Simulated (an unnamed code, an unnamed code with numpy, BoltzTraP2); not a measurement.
# Carriers in NaGdS2, part 2 of 2

How do electrons and holes move in NaGdS2? Find the band edges, their curvature and the transport coefficients against doping.

unnamed code; DFT PBEsol+U, scalar-relativistic, plane waves, PAW.

So far, gap on the ground-state mesh (eV): step 2 (a first look on a coarse mesh) 1.84; step 3 (run at the given cell) 1.90.

### 6. Transport from the interpolated bands

The bands are interpolated by star functions and summed on a fine mesh. With rigid bands and one relaxation time τ, the Seebeck coefficient is free of τ and the conductivities scale with it.

This step: DFT PBEsol+U, scalar-relativistic, plane waves, PAW (unnamed code with numpy post-processing).

Numbers from this step:

```
hole density-of-states mass at 300 K     : 1.29 m_e, all valleys
electron density-of-states mass at 300 K : 0.858 m_e, all valleys; rough where light
gap used                                 : 1.873 eV
```

Rigid bands, constant relaxation time; rows that the mesh does not resolve are left out; y agrees with x. Transport, by row, the first 40 of 48 rows:

| T (K) | doping (cm^-3, + holes) | mu - E_VBM (eV) | S x (uV/K) | S z (uV/K) | sigma/tau x (1/(Ω m s)) | sigma/tau z (1/(Ω m s)) | kappa_e/tau x (W/(m K s)) | kappa_e/tau z (W/(m K s)) | S² sigma/tau x (W/(m K² s)) | S² sigma/tau z (W/(m K² s)) | R_H, B along z (cm³/C) | Lorenz number (1e-8 V²/K²) | conductivity mass (m_e) | minority/majority carriers | mean S with tau ~ 1/DOS (uV/K) |
| --- | --- | --- | --- | --- | --- | --- | --- | --- | --- | --- | --- | --- | --- | --- | --- |
| 300 | -1.00e21 | 2.243 | -31.1 | -20.6 | 5.03e19 | 2.48e19 | 3.69e14 | 1.76e14 | 4.87e10 | 1.06e10 | -0.00429 | 2.43 | 0.674 | 7.80e-40 | -5.2 |
| 300 | -3.00e20 | 2.05 | -60.4 | -54.3 | 1.67e19 | 1.01e19 | 1.15e14 | 6.79e13 | 6.08e10 | 2.97e10 | -0.015 | 2.3 | 0.584 | 4.50e-36 | -34.2 |
| 300 | -1.00e20 | 1.956 | -111 | -106.7 | 5.82e18 | 3.73e18 | 3.72e13 | 2.31e13 | 7.16e10 | 4.25e10 | -0.046 | 2.12 | 0.55 | 5.20e-34 | -75 |
| 300 | -3.00e19 | 1.897 | -191.8 | -188.4 | 1.79e18 | 1.17e18 | 1.06e13 | 6.68e12 | 6.58e10 | 4.16e10 | -0.154 | 1.95 | 0.534 | 1.70e-32 | -147.9 |
| 300 | -1.00e19 | 1.86 | -278.6 | -275.7 | 6.01e17 | 3.95e17 | 3.43e12 | 2.18e12 | 4.67e10 | 3.01e10 | -0.463 | 1.88 | 0.529 | 2.10e-31 | -231 |
| 300 | -3.00e18 | 1.825 | -379.5 | -376.7 | 1.81e17 | 1.19e17 | 1.02e12 | 6.46e11 | 2.61e10 | 1.69e10 | -1.54 | 1.86 | 0.527 | 2.60e-30 | -330.2 |
| 300 | -1.00e18 | 1.796 | -473.3 | -470.6 | 6.04e16 | 3.98e16 | 3.38e11 | 2.15e11 | 1.35e10 | 8.81e9 | -4.63 | 1.85 | 0.526 | 2.50e-29 | -423.6 |
| 300 | -1.00e17 | 1.736 | -671.4 | -668.6 | 6.04e15 | 3.98e15 | 3.37e10 | 2.14e10 | 2.72e9 | 1.78e9 | -46.3 | 1.84 | 0.526 | 2.50e-27 | -621.4 |
| 300 | 1.00e17 | 0.1527 | 735.8 | 804.9 | 3.18e15 | 1.73e15 | 2.09e10 | 8.79e9 | 1.72e9 | 1.12e9 | 113 | 2.09 | 1.05 | 2.50e-27 | 645.9 |
| 300 | 1.00e18 | 0.093 | 537.9 | 606.4 | 3.17e16 | 1.74e16 | 2.09e11 | 8.79e10 | 9.16e9 | 6.38e9 | 11.3 | 2.09 | 1.05 | 2.50e-29 | 448.1 |
| 300 | 3.00e18 | 0.0643 | 444.4 | 511.8 | 9.44e16 | 5.23e16 | 6.24e11 | 2.64e11 | 1.86e10 | 1.37e10 | 3.76 | 2.09 | 1.05 | 2.70e-30 | 354.9 |
| 300 | 1.00e19 | 0.0321 | 344.5 | 407.9 | 3.09e17 | 1.77e17 | 2.05e12 | 8.81e11 | 3.66e10 | 2.94e10 | 1.14 | 2.09 | 1.06 | 2.40e-31 | 256.1 |
| 300 | 3.00e19 | 7.00e-4 | 259.8 | 312.6 | 8.82e17 | 5.50e17 | 5.95e12 | 2.67e12 | 5.95e10 | 5.37e10 | 0.383 | 2.1 | 1.1 | 2.30e-32 | 174.7 |
| 300 | 1.00e20 | -0.0394 | 181.4 | 206.2 | 2.64e18 | 1.97e18 | 1.82e13 | 9.41e12 | 8.69e10 | 8.38e10 | 0.116 | 2.11 | 1.17 | 1.50e-33 | 110.6 |
| 300 | 3.00e20 | -0.0898 | 124.3 | 112.2 | 7.24e18 | 6.00e18 | 4.95e13 | 3.27e13 | 1.12e11 | 7.54e10 | 0.0373 | 2.14 | 1.24 | 7.00e-35 | 79.5 |
| 300 | 1.00e21 | -0.1889 | 66.5 | 55.1 | 2.51e19 | 1.63e19 | 1.75e14 | 1.19e14 | 1.11e11 | 4.93e10 | 0.0104 | 2.35 | 1.27 | 4.60e-37 | 30 |
| 600 | -1.00e21 | 2.231 | -65.6 | -44.4 | 4.97e19 | 2.38e19 | 7.31e14 | 3.18e14 | 2.14e11 | 4.68e10 | -0.00428 | 2.41 | 0.686 | 2.80e-20 | -14.8 |
| 600 | -3.00e20 | 2.036 | -113.7 | -100.6 | 1.63e19 | 9.52e18 | 2.14e14 | 1.12e14 | 2.11e11 | 9.63e10 | -0.015 | 2.13 | 0.601 | 4.00e-18 | -68.8 |
| 600 | -1.00e20 | 1.929 | -185.1 | -174.8 | 5.65e18 | 3.48e18 | 6.83e13 | 3.78e13 | 1.93e11 | 1.06e11 | -0.0455 | 1.97 | 0.572 | 9.40e-17 | -135.5 |
| 600 | -3.00e19 | 1.847 | -278.9 | -269.8 | 1.72e18 | 1.08e18 | 2.00e13 | 1.12e13 | 1.34e11 | 7.86e10 | -0.153 | 1.88 | 0.561 | 1.50e-15 | -226.2 |
| 600 | -1.00e19 | 1.784 | -370.6 | -361.8 | 5.77e17 | 3.64e17 | 6.59e12 | 3.72e12 | 7.92e10 | 4.76e10 | -0.459 | 1.86 | 0.557 | 1.50e-14 | -316.7 |
| 600 | -3.00e18 | 1.72 | -473.2 | -464.5 | 1.73e17 | 1.10e17 | 1.97e12 | 1.12e12 | 3.88e10 | 2.36e10 | -1.53 | 1.85 | 0.556 | 1.80e-13 | -418.9 |
| 600 | -1.00e18 | 1.663 | -567.6 | -558.9 | 5.78e16 | 3.65e16 | 6.56e11 | 3.72e11 | 1.86e10 | 1.14e10 | -4.59 | 1.84 | 0.556 | 1.60e-12 | -513.1 |
| 600 | -1.00e17 | 1.543 | -765.9 | -757.2 | 5.78e15 | 3.65e15 | 6.56e10 | 3.71e10 | 3.39e9 | 2.10e9 | -45.9 | 1.84 | 0.556 | 1.60e-10 | -711.3 |
| 600 | 1.00e17 | 0.378 | 871 | 871 | 2.58e15 | 1.80e15 | 3.36e10 | 1.75e10 | 1.96e9 | 1.36e9 | 111 | 2.03 | 1.21 | 1.60e-10 | 782.9 |
| 600 | 1.00e18 | 0.2589 | 672.7 | 672.5 | 2.58e16 | 1.80e16 | 3.36e11 | 1.75e11 | 1.17e10 | 8.14e9 | 11.1 | 2.03 | 1.21 | 1.60e-12 | 584.7 |
| 600 | 3.00e18 | 0.2019 | 578.3 | 577.9 | 7.74e16 | 5.40e16 | 1.01e12 | 5.26e11 | 2.59e10 | 1.80e10 | 3.71 | 2.03 | 1.22 | 1.80e-13 | 490.4 |
| 600 | 1.00e19 | 0.1391 | 475.3 | 474.2 | 2.57e17 | 1.80e17 | 3.35e12 | 1.76e12 | 5.81e10 | 4.05e10 | 1.11 | 2.03 | 1.22 | 1.60e-14 | 388.1 |
| 600 | 3.00e19 | 0.0806 | 382.8 | 379.7 | 7.66e17 | 5.40e17 | 9.99e12 | 5.32e12 | 1.12e11 | 7.79e10 | 0.37 | 2.03 | 1.22 | 1.70e-15 | 297.4 |
| 600 | 1.00e20 | 0.0126 | 285.6 | 276.8 | 2.51e18 | 1.80e18 | 3.27e13 | 1.81e13 | 2.05e11 | 1.38e11 | 0.11 | 2.04 | 1.24 | 1.40e-16 | 205.7 |
| 600 | 3.00e20 | -0.0596 | 204.4 | 186.7 | 7.35e18 | 5.25e18 | 9.58e13 | 5.71e13 | 3.07e11 | 1.83e11 | 0.0358 | 2.08 | 1.27 | 1.10e-17 | 134.3 |
| 600 | 1.00e21 | -0.1695 | 127.5 | 108.4 | 2.41e19 | 1.54e19 | 3.23e14 | 1.91e14 | 3.92e11 | 1.82e11 | 0.0102 | 2.19 | 1.33 | 4.10e-19 | 61.3 |
| 900 | -1.00e21 | 2.211 | -99.1 | -69.5 | 4.89e19 | 2.24e19 | 1.05e15 | 4.19e14 | 4.80e11 | 1.08e11 | -0.00426 | 2.33 | 0.703 | 1.40e-13 | -32.2 |
| 900 | -3.00e20 | 2.01 | -159.8 | -138 | 1.59e19 | 8.75e18 | 3.12e14 | 1.41e14 | 4.06e11 | 1.67e11 | -0.0148 | 2.1 | 0.626 | 6.20e-12 | -99.1 |
| 900 | -1.00e20 | 1.885 | -238.7 | -220.1 | 5.46e18 | 3.17e18 | 1.01e14 | 4.78e13 | 3.11e11 | 1.54e11 | -0.045 | 1.97 | 0.6 | 9.30e-11 | -177.7 |
| 900 | -3.00e19 | 1.776 | -336.4 | -319 | 1.66e18 | 9.81e17 | 2.99e13 | 1.44e13 | 1.87e11 | 9.98e10 | -0.151 | 1.92 | 0.591 | 1.30e-9 | -274.5 |
| 900 | -1.00e19 | 1.687 | -429.2 | -412.2 | 5.54e17 | 3.30e17 | 9.93e12 | 4.78e12 | 1.02e11 | 5.60e10 | -0.453 | 1.9 | 0.588 | 1.20e-8 | -367 |
| 900 | -3.00e18 | 1.592 | -532.3 | -515.4 | 1.66e17 | 9.93e16 | 2.97e12 | 1.43e12 | 4.72e10 | 2.64e10 | -1.51 | 1.9 | 0.587 | 1.40e-7 | -470 |
| 900 | -1.00e18 | 1.506 | -626.8 | -609.9 | 5.55e16 | 3.31e16 | 9.90e11 | 4.78e11 | 2.18e10 | 1.23e10 | -4.53 | 1.9 | 0.586 | 1.20e-6 | -564.5 |
| 900 | -1.00e17 | 1.327 | -825 | -808.1 | 5.55e15 | 3.31e15 | 1.01e11 | 4.89e10 | 3.78e9 | 2.16e9 | -45.3 | 1.93 | 0.586 | 1.20e-4 | -762.8 |

Mean of the diagonal. Seebeck coefficient against p-type doping:

| p-type doping (cm^-3) | 300 K (μV/K) | 600 K (μV/K) | 900 K (μV/K) |
| --- | --- | --- | --- |
| 1.0e17 | 759 | 871 | 935 |
| 1.0e18 | 561 | 673 | 738 |
| 3.0e18 | 467 | 578 | 643 |
| 1.0e19 | 366 | 475 | 540 |
| 3.0e19 | 277 | 382 | 446 |
| 1.0e20 | 190 | 283 | 344 |
| 3.0e20 | 120 | 198 | 255 |
| 1.0e21 | 62.7 | 121 | 168 |

The density of states has structure finer than the step of the table below, so its rows give means over 0.2 eV, whole bins alone (the curve runs from -1.5 to 3.36 eV). Peaks (eV: height): -1.28: 5.36, -0.78: 5.85, 3.06: 2.57.

Table of density of states by energy, zero at the valence-band maximum; means over each step:

energy (eV), density of states (states/eV/cell) and a bar:
```
     -1.4       4.30 ########################
     -1.2       4.12 #######################
     -1.0       4.13 #######################
     -0.8       5.29 ##############################
     -0.6       3.82 ######################
     -0.4       2.47 ##############
     -0.2       0.93 #####
      0.0       0.14 #
      0.2       0.00 
      0.4       0.00 
      0.6       0.00 
      0.8       0.00 
      1.0       0.00 
      1.2       0.00 
      1.4       0.00 
      1.6       0.00 
      1.8       0.01 
      2.0       0.19 #
      2.2       0.39 ##
      2.4       0.83 #####
      2.6       1.15 #######
      2.8       1.50 #########
      3.0       2.07 ############
      3.2       2.00 ###########
```

Settings: bands on 18×18×18 points, 3243 star functions (5 a point), sums on 120×120×120; no shift of the gap.

### 7. BoltzTraP2

BoltzTraP2 reads the same dense bands, as an independent check.

This step: DFT PBEsol+U, scalar-relativistic, plane waves, PAW; rigid bands, constant relaxation time (BoltzTraP2 26.3.1).

Started as:

```bash
btp2 -vv -n 2 interpolate -m 5 -e -0.1 -E 0.1 boltztrap.boltztrap
btp2 -vv -n 2 integrate interpolation.bt2 250:800:250
```

The job ended after 6.3 s (2 threads of AMD EPYC 9R45, shared host; peak memory 2 GiB).

Resolved: 1.6 or more steps of the interpolation mesh to the thermal or Fermi wavevector, and some 400 points in the thermal shell; interpolated between the rows of .condtens and .halltens to the stated doping; y agrees with x. Transport, by row:

| T (K) | doping (cm^-3, + holes) | mu - E_VBM (eV) | S x (uV/K) | S z (uV/K) | sigma/tau x (1/(Ω m s)) | sigma/tau z (1/(Ω m s)) | kappa_e/tau x (W/(m K s)) | kappa_e/tau z (W/(m K s)) | R_H xyz, B along z (cm³/C) | resolved by the mesh |
| --- | --- | --- | --- | --- | --- | --- | --- | --- | --- | --- |
| 250 | -1.00e21 | 2.244 | -24.5 | -17.4 | 5.09e19 | 2.49e19 | 3.03e14 | 1.48e14 | -0.00425 | yes |
| 250 | -3.00e20 | 2.051 | -50.7 | -46.5 | 1.68e19 | 1.01e19 | 9.68e13 | 5.86e13 | -0.015 | yes |
| 250 | -1.00e20 | 1.958 | -96.2 | -91.6 | 5.83e18 | 3.77e18 | 3.16e13 | 1.99e13 | -0.046 | yes |
| 250 | -3.00e19 | 1.902 | -169.8 | -167.7 | 1.79e18 | 1.18e18 | 9.01e12 | 5.84e12 | -0.155 | no |
| 250 | -1.00e19 | 1.869 | -254.1 | -250.3 | 6.07e17 | 4.03e17 | 2.91e12 | 1.92e12 | -0.463 | yes |
| 250 | -1.00e18 | 1.815 | -447.2 | -442.7 | 6.13e16 | 4.11e16 | 2.85e11 | 1.89e11 | -4.6 | yes |
| 250 | 1.00e18 | 0.0694 | 500.7 | 592.1 | 3.44e16 | 1.60e16 | 1.84e11 | 7.57e10 | 10.8 | yes |
| 250 | 1.00e19 | 0.0179 | 309 | 393.9 | 3.32e17 | 1.65e17 | 1.81e12 | 7.56e11 | 1.1 | yes |
| 250 | 3.00e19 | -0.0094 | 227.3 | 298.9 | 9.32e17 | 5.28e17 | 5.24e12 | 2.28e12 | 0.377 | yes |
| 250 | 1.00e20 | -0.0455 | 157 | 191.8 | 2.68e18 | 1.99e18 | 1.57e13 | 8.05e12 | 0.117 | yes |
| 250 | 3.00e20 | -0.0926 | 107.6 | 96.9 | 7.20e18 | 6.19e18 | 4.16e13 | 2.84e13 | 0.0374 | yes |
| 250 | 1.00e21 | -0.1904 | 55.5 | 44.9 | 2.52e19 | 1.62e19 | 1.48e14 | 1.01e14 | 0.0104 | yes |
| 500 | -1.00e21 | 2.236 | -54.3 | -36.2 | 5.00e19 | 2.41e19 | 6.13e14 | 2.76e14 | -0.00429 | yes |
| 500 | -3.00e20 | 2.042 | -96.8 | -86.5 | 1.65e19 | 9.73e18 | 1.81e14 | 9.94e13 | -0.015 | yes |
| 500 | -1.00e20 | 1.94 | -163.5 | -155.4 | 5.70e18 | 3.56e18 | 5.79e13 | 3.36e13 | -0.0457 | yes |
| 500 | -3.00e19 | 1.866 | -254.6 | -247.6 | 1.74e18 | 1.11e18 | 1.68e13 | 9.94e12 | -0.153 | yes |
| 500 | -1.00e19 | 1.812 | -345.2 | -338.3 | 5.84e17 | 3.74e17 | 5.55e12 | 3.30e12 | -0.461 | yes |
| 500 | -1.00e18 | 1.71 | -541.7 | -534.9 | 5.85e16 | 3.77e16 | 5.51e11 | 3.29e11 | -4.61 | yes |
| 500 | 1.00e18 | 0.2003 | 639.4 | 652.4 | 2.67e16 | 1.84e16 | 2.91e11 | 1.46e11 | 11.3 | yes |
| 500 | 1.00e19 | 0.1002 | 442.7 | 453.9 | 2.66e17 | 1.84e17 | 2.91e12 | 1.47e12 | 1.13 | yes |
| 500 | 3.00e19 | 0.0509 | 351.4 | 359.1 | 7.87e17 | 5.56e17 | 8.62e12 | 4.46e12 | 0.375 | yes |
| 500 | 1.00e20 | -0.0074 | 257.3 | 255.5 | 2.55e18 | 1.87e18 | 2.79e13 | 1.54e13 | 0.111 | yes |
| 500 | 3.00e20 | -0.0721 | 180.6 | 164.8 | 7.38e18 | 5.48e18 | 8.05e13 | 4.99e13 | 0.0362 | yes |
| 500 | 1.00e21 | -0.1774 | 108.2 | 91.9 | 2.45e19 | 1.58e19 | 2.77e14 | 1.74e14 | 0.0103 | yes |
| 750 | -1.00e21 | 2.222 | -82.9 | -57 | 4.93e19 | 2.31e19 | 8.98e14 | 3.74e14 | -0.00427 | yes |
| 750 | -3.00e20 | 2.024 | -137.5 | -120.2 | 1.61e19 | 9.15e18 | 2.63e14 | 1.28e14 | -0.0149 | yes |
| 750 | -1.00e20 | 1.909 | -213.3 | -199.1 | 5.55e18 | 3.33e18 | 8.45e13 | 4.33e13 | -0.0453 | yes |
| 750 | -3.00e19 | 1.814 | -309.4 | -296.4 | 1.69e18 | 1.03e18 | 2.49e13 | 1.30e13 | -0.152 | yes |
| 750 | -1.00e19 | 1.738 | -401.8 | -389.1 | 5.65e17 | 3.47e17 | 8.23e12 | 4.32e12 | -0.456 | yes |
| 750 | -1.00e18 | 1.587 | -599.1 | -586.5 | 5.66e16 | 3.48e16 | 8.18e11 | 4.31e11 | -4.57 | yes |
| 750 | 1.00e18 | 0.3522 | 712.3 | 700 | 2.49e16 | 1.71e16 | 3.97e11 | 2.07e11 | 10.8 | yes |
| 750 | 1.00e19 | 0.2027 | 514.6 | 501.7 | 2.49e17 | 1.71e17 | 3.99e12 | 2.08e12 | 1.08 | yes |
| 750 | 3.00e19 | 0.1303 | 421.1 | 407.4 | 7.44e17 | 5.11e17 | 1.19e13 | 6.27e12 | 0.36 | yes |
| 750 | 1.00e20 | 0.0477 | 321.4 | 304.8 | 2.46e18 | 1.69e18 | 3.94e13 | 2.11e13 | 0.107 | yes |
| 750 | 3.00e20 | -0.0364 | 235.8 | 214.7 | 7.25e18 | 4.93e18 | 1.17e14 | 6.46e13 | 0.0352 | yes |
| 750 | 1.00e21 | -0.1544 | 153.4 | 130.3 | 2.35e19 | 1.47e19 | 3.86e14 | 2.09e14 | 0.0101 | yes |

### 8. Transport again, with the gap or the interpolation changed

Another number of star functions tests whether the interpolation has settled.

This step: DFT PBEsol+U, scalar-relativistic, plane waves, PAW (unnamed code with numpy post-processing).

Numbers from this step:

| Item | Value |
| --- | --- |
| electron density-of-states mass at 300 K | 0.859 m_e, all valleys; rough where light |

Mean of the diagonal. Seebeck coefficient against n-type doping:

| n-type doping (cm^-3) | 300 K (μV/K) | 600 K (μV/K) | 900 K (μV/K) |
| --- | --- | --- | --- |
| 1.0e17 | -670 | -763 | -819 |
| 1.0e18 | -472 | -565 | -621 |
| 3.0e18 | -379 | -470 | -527 |
| 1.0e19 | -278 | -368 | -424 |
| 3.0e19 | -191 | -276 | -330 |
| 1.0e20 | -110 | -182 | -232 |
| 3.0e20 | -58.3 | -109 | -152 |
| 1.0e21 | -27.6 | -58.6 | -89.2 |

Mean of the diagonal. Seebeck coefficient against p-type doping:

| p-type doping (cm^-3) | 300 K (μV/K) | 600 K (μV/K) | 900 K (μV/K) |
| --- | --- | --- | --- |
| 1.0e17 | 760 | 871 | 935 |
| 1.0e18 | 561 | 672 | 737 |
| 3.0e18 | 468 | 578 | 643 |
| 1.0e19 | 366 | 475 | 539 |
| 3.0e19 | 278 | 382 | 445 |
| 1.0e20 | 190 | 282 | 344 |
| 3.0e20 | 120 | 198 | 255 |
| 1.0e21 | 63 | 121 | 168 |

Settings: bands on 18×18×18 points, 673 star functions (1 a point), sums on 70×70×70; no shift of the gap.

For p-type 1e18 cm⁻³ at 900 K the Seebeck coefficient goes from 738 to 737 µV/K.

### 9. Outcome

```
gap                                                      : 1.873 eV, indirect
valence-band maximum                                     : Γ
conduction-band minimum                                  : F
electron masses (mₑ)                                     : 0.294, 0.465, 1.84
electron valleys                                         : 3
hole masses along [100], from the top branch down (mₑ)   : 0.795, 0.22
hole masses along [001], from the top branch down (mₑ)   : 3.13, 3.13, 0.268
Seebeck coefficient at 300 K, n-type 1e19 cm⁻³ (x, y, z) : -279, -279, -276 µV/K
Seebeck coefficient at 300 K, p-type 1e19 cm⁻³ (x, y, z) : 344, 344, 408 µV/K
```

NaGdS2 has an indirect gap of 1.87 eV at this level, from Γ to F, with conductivity masses of 0.49 mₑ (from the curvature) for electrons and 1.1 mₑ (thermal average) for holes. The conduction valley is strongly anisotropic: its heaviest mass is 6.3 times its lightest. At 1e20 cm⁻³ and 300 K the power factor over τ is larger for holes, by a factor of 1.4; equal relaxation times are assumed, which favours heavy bands. Between 1e17 and 1e18 cm⁻³ the Seebeck coefficient of holes falls by 198 µV/K, the (k/e) ln 10 = 198 µV/K a decade of a non-degenerate gas. Semilocal functionals usually give gaps that are too small, and light masses that are too light along with them. Spin–orbit coupling is left out, which can shift and split bands of the heavier elements. The magnetic state is the one reached from the typed moments and may not be the lowest. The cell carries a net moment that comes from the starting order; the ground state may order otherwise, with other bands. With a net moment the two band edges can belong to opposite spins, so this gap need not be an optical one.

[Launcher and loader lines and one remark on files are left out of these logs.]

[Logs are printed without paths, hosts, clocks, repeated set-up lines and the standing remarks that a program may print on its own settings, such as how far it seeks lower states.]

[Hosts, paths, dates, database ids (printed as entryN), source tags and the programs' standing remarks are cut or masked in the printed files.]
